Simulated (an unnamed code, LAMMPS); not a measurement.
## Energy and forces of amorphous Cd12Hg24S36 (72 atoms)

Wanted: forces and levels of amorphous Cd12Hg24S36 (72 atoms).

Calculated with the unnamed code; Kohn-Sham DFT, PBE, PAW (set soft_2), plane waves.

### 1. Starting point

The cell holds 72 atoms: 12 Cd, 24 Hg and 36 S. Its edges and angles: a = 12.348 Å, b = 12.348 Å, c = 12.348 Å, α = 90.0°, β = 90.0°, γ = 90.0°. 72 atoms (12 Cd, 24 Hg, 36 S) placed at random at 6.45 g/cm³, melted at 2500 K for 10 ps at fixed volume with the Stillinger-Weber II-VI potential (Zhou et al., Phys. Rev. B 88, 085309 (2013)). Quenched from 2500 K to 100 K at 10 K/ps and fixed volume, held 5 ps, then minimised at fixed cell.

Limits known from the start: The quench rate of 10 K/ps far exceeds what a furnace or splat quench reaches, so expect more defects and frozen-in strain than in a real sample. The network of bonds at the start is that of the classical potential that made the cell, and needn't be the one that DFT or experiment would give. The Brillouin zone is sampled at Γ only, in a cell whose shortest periodic width is 12 Å. Spin–orbit coupling is left out, which matters for the levels of the heavy elements.

### 2. Making the structure

A classical potential makes the cell.

This step: classical MD, Stillinger-Weber II-VI potential (Zhou et al., Phys. Rev. B 88, 085309 (2013)) (LAMMPS 22 Jul 2025 - Update 4).

in.lmp

```
# melt-quench of Cd12Hg24S36
units metal
atom_style atomic
boundary p p p
region box block 0 12.3485 0 12.3485 0 12.3485
create_box 3 box
mass 1 112.4140   # Cd
mass 2 200.5920   # Hg
mass 3 32.0600   # S
create_atoms 1 random 12 76850 NULL overlap 2.14 maxtry 2000
create_atoms 2 random 24 76857 NULL overlap 2.14 maxtry 2000
create_atoms 3 random 36 76864 NULL overlap 2.14 maxtry 2000
pair_style sw
pair_coeff * * CdTeZnSeHgS0.sw Cd Hg S
neigh_modify delay 0 every 1 check yes
thermo_style custom step time temp pe press density
thermo_modify norm yes
timestep 0.001
thermo 100
min_style cg
minimize 1e-4 1e-4 200 2000
reset_timestep 0
velocity all create 2500 76851 mom yes dist gaussian
fix lim all nve/limit 0.05
fix lan all langevin 2500 2500 0.1 76852 zero yes
thermo 500
run 1000 post no
unfix lim
unfix lan
thermo 1666
fix md all nvt temp 2500 2500 0.1
run 10000 post no
unfix md
thermo 24000
fix md all nvt temp 2500 100 0.1
run 240000 post no
unfix md
thermo 2500
fix md all nvt temp 100 100 0.1
run 5000 post no
unfix md
thermo 100
min_style cg
minimize 0 1e-3 2000 20000
write_dump all custom glass.dump id type xs ys zs modify sort id
```

Launch:

```bash
$ lmp -in in.lmp -log none -nocite
```

Numbers of over 12 decimals in the logs are rounded to 6 here.

Log:

```text
LAMMPS (22 Jul 2025 - Update 4)
Created orthogonal box = (0 0 0) to (12.3485 12.3485 12.3485)
Created 12 atoms
Created 24 atoms
Created 36 atoms
   Step          Time           Temp          PotEng         Press         Density
         0   0              0              0.69907958     456512.7       6.4529669
        93   0.093          0             -1.8166809      5891.0252      6.4529669
Minimization stats:
  Stopping criterion = energy tolerance
  Energy initial, next-to-last, final =
     0.699079580339454  -1.81650788488074  -1.81668093626492
[... 34 lines left out ...]
    255000   255            96.433629     -2.0027158     -223.26203      6.4529669
    256000   256            121.10467     -2.0035887     -1024.6482      6.4529669
   Step          Time           Temp          PotEng         Press         Density
    256000   256            121.10467     -2.0035887     -1024.6482      6.4529669
    256048   256.048        121.10467     -2.0178305     -3009.6313      6.4529669
Minimization stats:
  Stopping criterion = force tolerance
  Energy initial, next-to-last, final =
     -2.00358868982968  -2.01783045429935  -2.01783045526027
  Force two-norm initial, final = 4.5267763 0.00095899013
  Iterations, force evaluations = 48 96
```

Hardware: 1 thread of Arm Neoverse V2, shared host.

### 3. Plane-wave single point

One self-consistent run at the given positions yields energy and forces.

input.yaml

```yaml
crystal:
  lattice:
    - [12.3485, 0.0, 0.0]
    - [0.0, 12.3485, 0.0]
    - [0.0, 0.0, 12.3485]
  atoms:
    - { symbol: Cd, position: [0.14266, 0.23595, 0.22264] }
    - { symbol: Cd, position: [0.73328, 0.91955, 0.70514] }
    - { symbol: Cd, position: [0.28928, 0.26462, 0.89334] }
    - { symbol: Cd, position: [0.01421, 0.96343, 0.18412] }
    - { symbol: Cd, position: [0.78788, 0.69704, 0.46585] }
    - { symbol: Cd, position: [0.57405, 0.33162, 0.22116] }
    - { symbol: Cd, position: [0.0869, 0.65106, 0.60994] }
    - { symbol: Cd, position: [0.57654, 0.13152, 0.48207] }
    - { symbol: Cd, position: [0.27017, 0.47919, 0.37445] }
    - { symbol: Cd, position: [0.99498, 0.95918, 0.54406] }
    - { symbol: Cd, position: [0.28415, 0.82916, 0.43098] }
    - { symbol: Cd, position: [0.16838, 0.21968, 0.5716] }
    - { symbol: Hg, position: [0.22643, 0.53439, 0.71517] }
    - { symbol: Hg, position: [0.98284, 0.39922, 0.83384] }
    - { symbol: Hg, position: [0.51541, 0.66221, 0.29395] }
    - { symbol: Hg, position: [0.12992, 0.77369, 0.908] }
    - { symbol: Hg, position: [0.07876, 0.53843, 0.06431] }
    - { symbol: Hg, position: [0.80256, 0.56364, 0.09753] }
    - { symbol: Hg, position: [0.53631, 0.0991, 0.96445] }
    - { symbol: Hg, position: [0.32872, 0.85603, 0.08115] }
    - { symbol: Hg, position: [0.82295, 0.62448, 0.78312] }
    - { symbol: Hg, position: [0.07362, 0.04005, 0.84765] }
    - { symbol: Hg, position: [0.7202, 0.01089, 0.38264] }
    - { symbol: Hg, position: [0.34867, 0.51444, 0.04824] }
    - { symbol: Hg, position: [0.41759, 0.06452, 0.34553] }
    - { symbol: Hg, position: [0.86975, 0.22348, 0.38676] }
    - { symbol: Hg, position: [0.80263, 0.20762, 0.70095] }
    - { symbol: Hg, position: [0.61851, 0.41787, 0.88988] }
    - { symbol: Hg, position: [0.40758, 0.01664, 0.72866] }
    - { symbol: Hg, position: [0.62985, 0.83255, 0.96698] }
    - { symbol: Hg, position: [0.49497, 0.70289, 0.64502] }
    - { symbol: Hg, position: [0.65492, 0.43921, 0.54853] }
    - { symbol: Hg, position: [0.94605, 0.46593, 0.37663] }
    - { symbol: Hg, position: [0.84143, 0.21734, 0.04694] }
    - { symbol: Hg, position: [0.45776, 0.31025, 0.62872] }
    - { symbol: Hg, position: [0.06698, 0.712, 0.26825] }
    - { symbol: S, position: [0.42924, 0.48501, 0.23854] }
    - { symbol: S, position: [0.93373, 0.19702, 0.86039] }
    - { symbol: S, position: [0.73712, 0.04378, 0.99556] }
    - { symbol: S, position: [0.15274, 0.96317, 0.03168] }
    - { symbol: S, position: [0.44363, 0.90662, 0.91164] }
    - { symbol: S, position: [0.65033, 0.74258, 0.77744] }
    - { symbol: S, position: [0.80816, 0.88949, 0.52055] }
    - { symbol: S, position: [0.76423, 0.41388, 0.73334] }
    - { symbol: S, position: [0.85653, 0.84506, 0.11575] }
    - { symbol: S, position: [0.67271, 0.29468, 0.40158] }
    - { symbol: S, position: [0.95548, 0.15853, 0.20742] }
    - { symbol: S, position: [0.48834, 0.14984, 0.166] }
    - { symbol: S, position: [0.87119, 0.64901, 0.28226] }
    - { symbol: S, position: [0.18277, 0.65624, 0.42924] }
    - { symbol: S, position: [0.59833, 0.62845, 0.48106] }
    - { symbol: S, position: [0.27904, 0.3954, 0.56757] }
    - { symbol: S, position: [0.71156, 0.37712, 0.07119] }
    - { symbol: S, position: [0.63751, 0.94575, 0.20532] }
    - { symbol: S, position: [0.51241, 0.59303, 0.94012] }
    - { symbol: S, position: [0.63523, 0.68993, 0.12654] }
    - { symbol: S, position: [0.09436, 0.84382, 0.69704] }
    - { symbol: S, position: [0.49216, 0.26406, 0.83587] }
    - { symbol: S, position: [0.96036, 0.16529, 0.56556] }
    - { symbol: S, position: [0.10876, 0.93633, 0.37583] }
    - { symbol: S, position: [0.61147, 0.09522, 0.68593] }
    - { symbol: S, position: [0.9375, 0.67839, 0.95486] }
    - { symbol: S, position: [0.22636, 0.13956, 0.3864] }
    - { symbol: S, position: [0.31668, 0.69415, 0.82938] }
    - { symbol: S, position: [0.18589, 0.44575, 0.89827] }
    - { symbol: S, position: [0.41976, 0.85029, 0.26942] }
    - { symbol: S, position: [0.90315, 0.56817, 0.57635] }
    - { symbol: S, position: [0.11001, 0.4335, 0.25031] }
    - { symbol: S, position: [0.33525, 0.84884, 0.6352] }
    - { symbol: S, position: [0.23371, 0.13044, 0.74737] }
    - { symbol: S, position: [0.26942, 0.16788, 0.07313] }
    - { symbol: S, position: [0.88988, 0.91199, 0.85121] }
kpoints:
  mp_grid: { grid: [1, 1, 1] }
hamiltonian:
  xc: pbe
scf:
  occupations: { method: gaussian, width: 0.025 }
output:
  forces: true
  stress: true
  populations: true
  dos:
    method: { smearing: { sigma: 0.15 } }
    de: 0.1
    projected: { site_lists: { Cd: [Cd], Hg: [Hg], S: [S] } }
  eigenvalues: true
  write_density: true
  write_potential: true
  volumetric_format: npy
```

Launch:

```bash
$ dft run input.yaml --threads 8 --pin off --max-ram 15872MiB --backend cpu --events-out ev --progress --plain --runs-dir out
```

Log:

```text
Engine: dft, aarch64-unknown-linux-gnu
Pseudopotentials: kind: paw
Pseudopotential: Cd, paw, valence charge 20, recommended cutoff 420 eV (normal), Cd.paw
Pseudopotential: Hg, paw, valence charge 20, recommended cutoff 420 eV (normal), Hg.paw
Pseudopotential: S, paw, valence charge 6, recommended cutoff 420 eV (normal), S.paw
[... 5 lines on functional and potentials left out ...]
Crystal: 72 atoms, lattice volume = 1882.967 Å³
Basis set: ecut = 420 eV, 36785 PW (Γ), exchange–correlation on 180×180×180 points (8 copies of the dense FFT grid, shifted against one another)
Bands: 562, of which v1, the nominal top of the filled ones, is band 468 counted from 1 (467 counted from 0)
Symmetry: 1 space group operations
Space group: P1 (ITA 1), of the structure as read, at distance tolerance 1.2e-4 Å
k-points: 1
[... 7 lines on functional and potentials left out ...]
Initial density: superposition of atomic densities (neutral atoms: chi_scale 0, normalization atom), corrected by the library's trained network
Initial wavefunctions: pseudopotential atomic-orbital guess
Functional: x = pbe(κ = 0.804, μ = 0.219515), c = pbe(β = 0.066725)
SCF iter   1: F=—  HF=-463048.304595 eV  |F-HF|=—  |Δ(HF+E_count)|=         —  Δρ=4.57e-3  dr2=1.67e0  ethr=1.77e-3  ⟨swp⟩=6.0  Hψ=1992  notcnv=0  defer=20
preconditioner: auto → LDOS  [metal: Δε(μ)=0.020 eV  Ē_g=10.032 eV  σ=0.025 eV  W_gap=0.42  n_scr=460 (ndim 8)  ℏωp=21.8 eV  f_vac=0.107  D(μ)=77.54/eV (n_scr^D=618)  β→1.0]
SCF iter   2: F=—  HF=-463048.250125 eV  |F-HF|=—  |Δ(HF+E_count)|=   5.45e-2  Δρ=3.43e-3  dr2=5.49e-1  ethr=1.79e-4  ⟨swp⟩=2.0  Hψ=945  notcnv=0  defer=83
SCF iter   3: F=—  HF=-463048.205736 eV  |F-HF|=—  |Δ(HF+E_count)|=   4.44e-2  Δρ=1.66e-3  dr2=2.14e-1  ethr=5.86e-5  ⟨swp⟩=2.0  Hψ=812  notcnv=0  defer=83
SCF iter   4: F=—  HF=-463048.192823 eV  |F-HF|=—  |Δ(HF+E_count)|=   1.29e-2  Δρ=8.29e-4  dr2=4.79e-2  ethr=2.29e-5  ⟨swp⟩=2.0  Hψ=480  notcnv=0  defer=83
SCF iter   5: F=—  HF=-463048.189249 eV  |F-HF|=—  |Δ(HF+E_count)|=   3.57e-3  Δρ=4.57e-4  dr2=1.50e-2  ethr=5.12e-6  ⟨swp⟩=2.0  Hψ=530  notcnv=0  defer=83
SCF iter   6: F=—  HF=-463048.188181 eV  |F-HF|=—  |Δ(HF+E_count)|=   1.07e-3  Δρ=2.69e-4  dr2=4.91e-3  ethr=1.60e-6  ⟨swp⟩=2.0  Hψ=480  notcnv=0  defer=83
SCF iter   7: F=—  HF=-463048.187726 eV  |F-HF|=—  |Δ(HF+E_count)|=   4.55e-4  Δρ=1.59e-4  dr2=1.41e-3  ethr=5.25e-7  ⟨swp⟩=2.0  Hψ=576  notcnv=0  defer=83
SCF iter   8: F=—  HF=-463048.187648 eV  |F-HF|=—  |Δ(HF+E_count)|=   7.78e-5  Δρ=1.10e-4  dr2=6.66e-4  ethr=1.51e-7  ⟨swp⟩=2.0  Hψ=485  notcnv=0  defer=83
SCF iter   9: F=—  HF=-463048.187629 eV  |F-HF|=—  |Δ(HF+E_count)|=   1.90e-5  Δρ=7.23e-5  dr2=2.83e-4  ethr=7.12e-8  ⟨swp⟩=2.0  Hψ=485  notcnv=0  defer=83
SCF iter  10: F=—  HF=-463048.187579 eV  |F-HF|=—  |Δ(HF+E_count)|=   4.97e-5  Δρ=4.51e-5  dr2=1.02e-4  ethr=3.03e-8  ⟨swp⟩=2.0  Hψ=532  notcnv=0  defer=83
SCF iter  11: F=—  HF=-463048.187520 eV  |F-HF|=—  |Δ(HF+E_count)|=   6.00e-5  Δρ=3.08e-5  dr2=4.95e-5  ethr=1.09e-8  ⟨swp⟩=2.0  Hψ=511  notcnv=0  defer=83
SCF iter  12: F=—  HF=-463048.193699 eV  |F-HF|=—  |Δ(HF+E_count)|=   6.18e-3  Δρ=2.16e-5  dr2=2.38e-5  ethr=5.29e-9  ⟨swp⟩=1.0  Hψ=562  notcnv=0  defer=83
SCF iter  13: F=—  HF=-463048.193697 eV  |F-HF|=—  |Δ(HF+E_count)|=   1.92e-6  Δρ=1.42e-5  dr2=1.09e-5  ethr=2.54e-9  ⟨swp⟩=2.0  Hψ=525  notcnv=0  defer=83
SCF iter  14: F=—  HF=-463048.193697 eV  |F-HF|=—  |Δ(HF+E_count)|=   6.78e-7  Δρ=9.17e-6  dr2=4.65e-6  ethr=1.17e-9  ⟨swp⟩=2.0  Hψ=582  notcnv=0  defer=83
SCF iter  15: F=—  HF=-463048.193696 eV  |F-HF|=—  |Δ(HF+E_count)|=   3.98e-7  Δρ=5.41e-6  dr2=1.80e-6  ethr=4.97e-10  ⟨swp⟩=2.0  Hψ=627  notcnv=0  defer=83
SCF iter  16: F=—  HF=-463048.193696 eV  |F-HF|=—  |Δ(HF+E_count)|=   1.28e-7  Δρ=3.22e-6  dr2=6.03e-7  ethr=1.92e-10  ⟨swp⟩=2.0  Hψ=659  notcnv=0  defer=83
SCF iter  17: F=—  HF=-463048.193696 eV  |F-HF|=—  |Δ(HF+E_count)|=   3.11e-8  Δρ=2.30e-6  dr2=3.43e-7  ethr=6.44e-11  ⟨swp⟩=2.0  Hψ=627  notcnv=0  defer=83
SCF iter  18: F=—  HF=-463048.193696 eV  |F-HF|=—  |Δ(HF+E_count)|=   2.72e-8  Δρ=1.31e-6  dr2=1.12e-7  ethr=3.67e-11  ⟨swp⟩=2.0  Hψ=559  notcnv=0  defer=83
SCF iter  19: F=-463048.193696 eV  HF=-463048.193696 eV  |F-HF|=3.14e-8  |Δ(HF+E_count)|=   7.80e-9  Δρ=7.71e-7  dr2=3.80e-8  ethr=1.07e-11  ⟨swp⟩=14.0  Hψ=3799  notcnv=0
SCF 1 converged in 19 iterations: F = -463048.193696 eV  dr2 = 3.80e-8
  greatest PAW one-centre occupation: 1.000 electrons in one spin orbital (limit 2), on the Hg atom at site 12 (counted from 0), in its partial waves of l = 0
SCF converged after 19 iterations
Free energy (F): -463048.193696 eV
Harris-Foulkes:  -463048.193696 eV  (|F-HF|=3.14e-8)
Internal energy: -463048.160673 eV  (E = F + TS)
E sigma→0 (E₀):  -463048.177184 eV
Entropy (-TS):   -0.033023 eV (-0.459 meV/atom)
Fermi energy:    7.796452 eV
--- Per-component energies (eV) ---
  E_band       = -18427.235279
  E_kinetic    = 24309.600608
  E_local      = -135616.722389  (includes V_loc(G=0)·N_el)
  E_nonlocal   = 3195.326871
  E_hartree    = 59482.638118
  E_xc         = -10858.558616
  E_vxc        = -12036.760914  (∫ρ·V_xc dr)
  E_paw        = -309274.623741  (= ΣΔE_a)
  E_vpaw       = -17243.985213  (= ΣTr[D̂ρ^β])
  E_aug_tail   = 0.022564  (compensation charges beyond the density's cutoff)
  E_ewald      = -94285.844087
  E_smearing   = -0.033023  (= −TS)
  E_closure    = 0.000000  (closes the sum)
  Σ components = -463048.193696   (vs F -463048.193696, Δ=0.00e0)
--- Forces (eV/Å), atoms counted from 1 ---
  atom   1  Cd     0.72337710    -0.25099835    -0.28689547
  atom   2  Cd     0.02064533     0.34137454     0.52224562
  atom   3  Cd     0.15711042     0.03197277     0.43865426
  atom   4  Cd    -0.37384101    -0.63515022     0.12467572
  atom   5  Cd     0.36698793     0.13134313    -0.04188170
  atom   6  Cd    -0.17223963    -0.25326323    -0.17784985
  atom   7  Cd    -1.09788578     1.23252101    -0.51369275
  atom   8  Cd    -0.75297427     0.42443502     1.17293624
  atom   9  Cd     0.30588345    -0.17376985     0.08456881
  atom  10  Cd     0.57351977    -0.23098542     0.17476827
  atom  11  Cd     0.27233971     0.69111116     0.14738755
  atom  12  Cd    -0.04837970    -0.26004687    -0.30478768
  atom  13  Hg     1.30646267     0.01275673     0.52619480
  atom  14  Hg    -0.03606875    -0.04400210    -0.05821267
[...]
atom  71  S      0.22954304     0.01942476     0.22085415
  atom  72  S      0.15265969     0.51119062    -0.45673896
  max |Σ_I F_I| component: 5.58e-5 eV/Å
--- Stress (GPa, compression-positive) ---
        0.390447       0.275249      -0.175095
        0.275249       1.041975      -0.249970
       -0.175095      -0.249970       0.342684
  P = ⅓ Tr σ = 0.5917 GPa (5.917 kbar)
--- Band table (eV) ---
  k-point 0: bands = ["-107.3082", "-107.2280", "-107.2191", "-107.0925", [... 546 levels ...], "13.6456", "13.6849", "13.7298", "13.8132", "13.8485", "13.8672", "13.9028", "13.9252", "14.0238", "14.1129", "14.1440", "14.1577"]
--- Löwdin populations: 72 sites ---
  site symbol       q [e]
     0     Cd     18.7438
     1     Cd     18.7781
     2     Cd     18.7713
[...]
71      S      6.5960
  spilling = 0.007951 (of n_electrons = 936.000000)
```

Wall time 34 s (8 threads of Arm Neoverse V2, shared host); peak memory 3 GiB.

The column dr2 measures how far the density is from self-consistency, as an energy; F and HF (Harris–Foulkes) agree once it is small.

Read from the output:

```
free energy                             : -463048.1937 eV
free energy per atom                    : -6431.2249 eV/atom
SCF cycles                              : 19
pressure                                : 0.5917 GPa
r.m.s. force component                  : 0.3972 eV/Å
longest force                           : 1.729 eV/Å
Fermi energy                            : 7.796 eV
levels partly filled by over 2 per cent : 3
spilling of the projection              : 0.007951
```

Neighbours are counted within 3.08 Å (S-Hg), 3.08 Å (S-Cd).

Length of the force by element and coordination:

```
element  coordination  atoms  mean length of the force (eV/Å)  spread   least   most
     Cd           all     12                            0.730   0.420   0.354   1.73
     Cd             2      1                             1.46       0    1.46   1.46
     Cd             3      1                             1.73       0    1.73   1.73
     Cd             4     10                            0.557   0.172   0.354  0.818
     Hg           all     24                            0.527   0.377  0.0814   1.64
     Hg             2      3                            0.934   0.504   0.488   1.64
     Hg             3     10                            0.574   0.401  0.0814   1.41
     Hg             4     10                            0.366   0.158   0.168  0.614
     Hg             5      1                            0.448       0   0.448  0.448
      S           all     36                            0.618   0.221   0.220   1.10
      S             1      2                            0.844   0.247   0.597   1.09
      S             2      4                            0.603   0.164   0.319  0.708
      S             3      6                            0.730   0.329   0.267   1.10
      S             4     22                            0.567   0.166   0.220  0.989
      S             5      2                            0.643   0.121   0.522  0.764
```

States in the cell by windows of 1 eV, zero at the Fermi level; the larger projections on atomic orbitals stand beside the total:

| from (eV) | to (eV) | total | Hg d | S p | Cd d | Hg s | S s |
| --- | --- | --- | --- | --- | --- | --- | --- |
| -14 | -13 | 21.8 | 0.7 | 0.1 | 0.5 | 1.4 | 18.0 |
| -13 | -12 | 37.1 | 1.4 | 0.3 | 0.8 | 1.3 | 32.3 |
| -12 | -11 | 13.2 | 0.4 | 0.3 | 0.4 | 0.2 | 11.6 |
| -11 | -10 | 0.0 | 0.0 | 0.0 | 0.0 | 0.0 | 0.0 |
| -10 | -9 | 1.4 | 0.2 | 0.0 | 1.2 | 0.0 | 0.0 |
| -9 | -8 | 102.2 | 2.8 | 3.8 | 94.2 | 0.4 | 0.7 |
| -8 | -7 | 72.6 | 48.2 | 6.1 | 16.3 | 1.1 | 0.5 |
| -7 | -6 | 181.8 | 165.8 | 8.5 | 2.7 | 1.9 | 1.8 |
| -6 | -5 | 20.0 | 5.1 | 6.9 | 0.4 | 5.7 | 0.7 |
| -5 | -4 | 36.1 | 4.7 | 17.8 | 0.6 | 8.1 | 1.4 |
| -4 | -3 | 33.6 | 2.4 | 24.6 | 0.5 | 2.5 | 0.9 |
| -3 | -2 | 53.3 | 3.2 | 44.9 | 1.0 | 1.2 | 0.6 |
| -2 | -1 | 50.2 | 3.1 | 41.9 | 0.8 | 1.4 | 0.6 |
| -1 | 0 | 25.3 | 0.8 | 20.0 | 0.2 | 2.1 | 0.4 |
| 0 | 1 | 23.1 | 0.4 | 13.8 | 0.1 | 5.6 | 0.5 |
| 1 | 2 | 18.9 | 0.2 | 7.2 | 0.0 | 6.9 | 0.6 |
| 2 | 3 | 23.1 | 0.1 | 6.5 | 0.0 | 4.5 | 0.6 |
| 3 | 4 | 26.2 | 0.1 | 3.9 | 0.0 | 1.2 | 0.3 |
| 4 | 5 | 37.1 | 0.1 | 2.4 | 0.0 | 0.7 | 0.1 |

The stored curve holds about 648 of the 936 electrons; the rest, give or take the few that broadening carries across the Fermi level, lie in deeper levels below its range.

The levels nearest the highest filled one (over half full), pooled over k-points and spins:

```csv
level less the highest filled one (eV),occupation
-0.437,2
-0.362,2
-0.308,2
-0.163,2
-0.0782,2
0,1.13
0.0105,0.666
0.0255,0.202
0.118,0
0.196,0
0.267,0
0.397,0
```

Valence density in the ac plane at fractional y = 0.844, with atoms of Cd and Hg and S within 0.2 Å of it. It is the smooth field of the valence electrons, not physical close to the nuclei.

Values in e/Å³, 13 rows by 16 columns, each cell a mean:
```
 0  0  1  0  0  0  0  1  0  5  9  1  0  0  0  0
 0  1  1  0  0  0  0  1  0  1  1  0  0  0  1  0
 0  0  0  0  0  0  0  0  0  0  0  0  0  0  0  0
 1  1  1  0  0  0  0  0  0  0  0  1  0  0  0  0
 0  1  1  0  1  1  1  0  0  0  0  0  0  0  0  0
 0  0  0  0  0  1  0  0  0  0  0  0  1  1  0  0
 0  0  0  0  4  1  0  0  0  0  0  0  1  1  0  0
 0  0  0  1 12  4  0  0  0  0  0  0  0  0  0  0
 0  0  0  0  1  0  1  0  0  0  0  0  0  0  0  0
 0  0  0  0  0  0  1  1  0  0  0  0  0  0  0  0
 0  0  0  0  0  1  1  0  0  0  0  0  0  1  1  0
 0  0  0  0  3  9  2  0  0  0  0  0  0  1  1  0
 0  0  0  0  2  5  1  0  0  2  3  0  0  0  0  0
```
Columns run along a (12.3 Å), rows up along c (12.3 Å). Atoms in or near the plane, at fractional coordinates: Cd at (0.28, 0.43), Hg at (0.33, 0.08), Hg at (0.63, 0.97), S at (0.86, 0.12), S at (0.09, 0.70), S at (0.42, 0.27), S at (0.34, 0.64).

(Part 1 of 2 ends here.)

[Logs are printed without paths, hosts, clocks, repeated set-up lines and the standing remarks that a program may print on its own settings, such as how far it seeks lower states.]

[Hosts, paths, dates, database ids (printed as entryN), source tags and the programs' standing remarks are cut or masked in the printed files.]
